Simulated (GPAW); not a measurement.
Two runs on RbBr (Fm-3m).

The database entry behind the starting cell differs from later determinations by our own check (about 0.5 % short), so it need not match the best structure at ambient conditions.

```cif
data_structure
_symmetry_space_group_name_H-M 'P 1'
_symmetry_Int_Tables_number 1
_cell_length_a 4.8465
_cell_length_b 4.8465
_cell_length_c 4.8465
_cell_angle_alpha 60.000
_cell_angle_beta 60.000
_cell_angle_gamma 60.000
_cell_volume 80.50
loop_
_atom_site_label
_atom_site_type_symbol
_atom_site_fract_x
_atom_site_fract_y
_atom_site_fract_z
_atom_site_occupancy
Rb1 Rb 0.00000 0.00000 0.00000 1
Br2 Br 0.50000 0.50000 0.50000 1
```

The cell and positions come from the Crystallography Open Database and are kept as given unless a step says otherwise.

The first (GPAW, G0W0 on PBE, PAW, 4×4×4 mesh, 130 bands, screening to 80 eV, Godby-Needs plasmon pole) moved the gap on the mesh from 4.37 eV to 6.67 eV.

What gap does the second give (GPAW, G0W0 on PBE, PAW, 4×4×4 mesh, 130 bands, screening to 80 eV, full frequency, Hilbert transform)?

6.71 eV, that is +0.04 eV from the first. These two treatments agree here; that need not hold for other pole counts or grids.

These stock PAW sets were not made for GW; the filled d or f shell of Br lies in the frozen core, which bears on start and correction.

In the G0W0 run levels were corrected at 1 k point alone, so a gap called «on the mesh» is the least over those, and an edge elsewhere would be missed.

Wall times in the study that this comes from, which may hold more runs than are used here (GPAW, PBE, RbBr, 2 atoms, k-mesh 4×4×4, cutoff 450 eV), all on 4 MPI ranks of Arm Neoverse V1, shared host:

| run | bands | screening cutoff | frequencies | wall time |
| --- | --- | --- | --- | --- |
| states at fixed density | 140 | – | – | 16 s |
| G0W0 | 130 | 80 eV | plasmon pole | 27 s |
| G0W0 | 130 | 80 eV | full frequency | 52 s |

Each time is that of one step. Some steps read the files of earlier runs, which need not all be listed here.

[Paths, hosts, dates, memory and timing lines, banners, echoed tables and standing remarks are left out of the program output.]

[Logs are printed without paths, hosts, clocks, repeated set-up lines and the standing remarks that a program may print on its own settings, such as how far it seeks lower states.]

[Runs of the session that timed out or met a known fault of the program may be left out.]

[Hosts, paths, dates, database ids (printed as entryN), source tags and the programs' standing remarks are cut or masked in the printed files.]
